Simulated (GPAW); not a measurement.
# Calculated records

## BaTe: optical spectrum from first principles

It takes space group Fm-3m (No. 225, cubic). Conventional cell: a = 6.820 Å, b = 6.820 Å, c = 6.820 Å, α = 90.00°, β = 90.00°, γ = 90.00°. Nearest to Ba lie 6 Te at 3.41 Å. Nearest to Te lie 6 Ba at 3.41 Å. Farther neighbours and most contacts between anions are not listed.

```xyz
2
Lattice="0.0000 3.4100 3.4100 3.4100 0.0000 3.4100 3.4100 3.4100 0.0000" Properties=species:S:1:pos:R:3 pbc="T T T"
Ba    0.0000    0.0000    0.0000
Te    3.4100    3.4100    3.4100
```

| Property | Result |
| --- | --- |
| method | DFT, PBE, plane-wave PAW (GPAW data sets), scalar-relativistic, RPA, optical limit (and 2 further levels or steps) |
| program | GPAW 26.7.0 |
| settings of one run | response mesh 9×9×9, line width 0.15 eV, local field cutoff 50 eV, cutoff 500 eV, RPA kernel |
| cost | 3 runs, 81 s in all on 1 thread of Arm Neoverse V2, shared host (the runs of this entry) |
| notes | The database entry behind the starting cell differs from later determinations by our own check (about 2.5 % short). Excitons and phonon-assisted transitions are missing; PBE gaps are as a rule too small, which pulls the onset down and ε∞ up. Distinct maxima of Im ε, read by a parabola through the highest points, lie at 4.56 eV (6.8), 5.05 eV (7.3), 6.06 eV (7.2) and 6.73 eV (5.9). Spin-orbit coupling is left out although heavy atoms are present. |
| electronic dielectric constant ε∞, mean over x, y and z (by symmetry where fewer were run) (RPA) | 5.95 |
| main peak of Im epsilon, first axis | 5.05 eV |

At this level (PBE, RPA) BaTe has ε∞ = 5.95 and n = 2.49 at 1550 nm, and Im ε peaks at 5.0 eV. On the mesh the gap is 1.39 eV and the least direct gap 1.76 eV, so on this mesh the band edges lie at different points.

[Machine, clock and banner lines and Python warnings are left out of the logs.]

[Logs are printed without paths, hosts, clocks, repeated set-up lines and the standing remarks that a program may print on its own settings, such as how far it seeks lower states.]

[Hosts, paths, dates, database ids (printed as entryN), source tags and the programs' standing remarks are cut or masked in the printed files.]
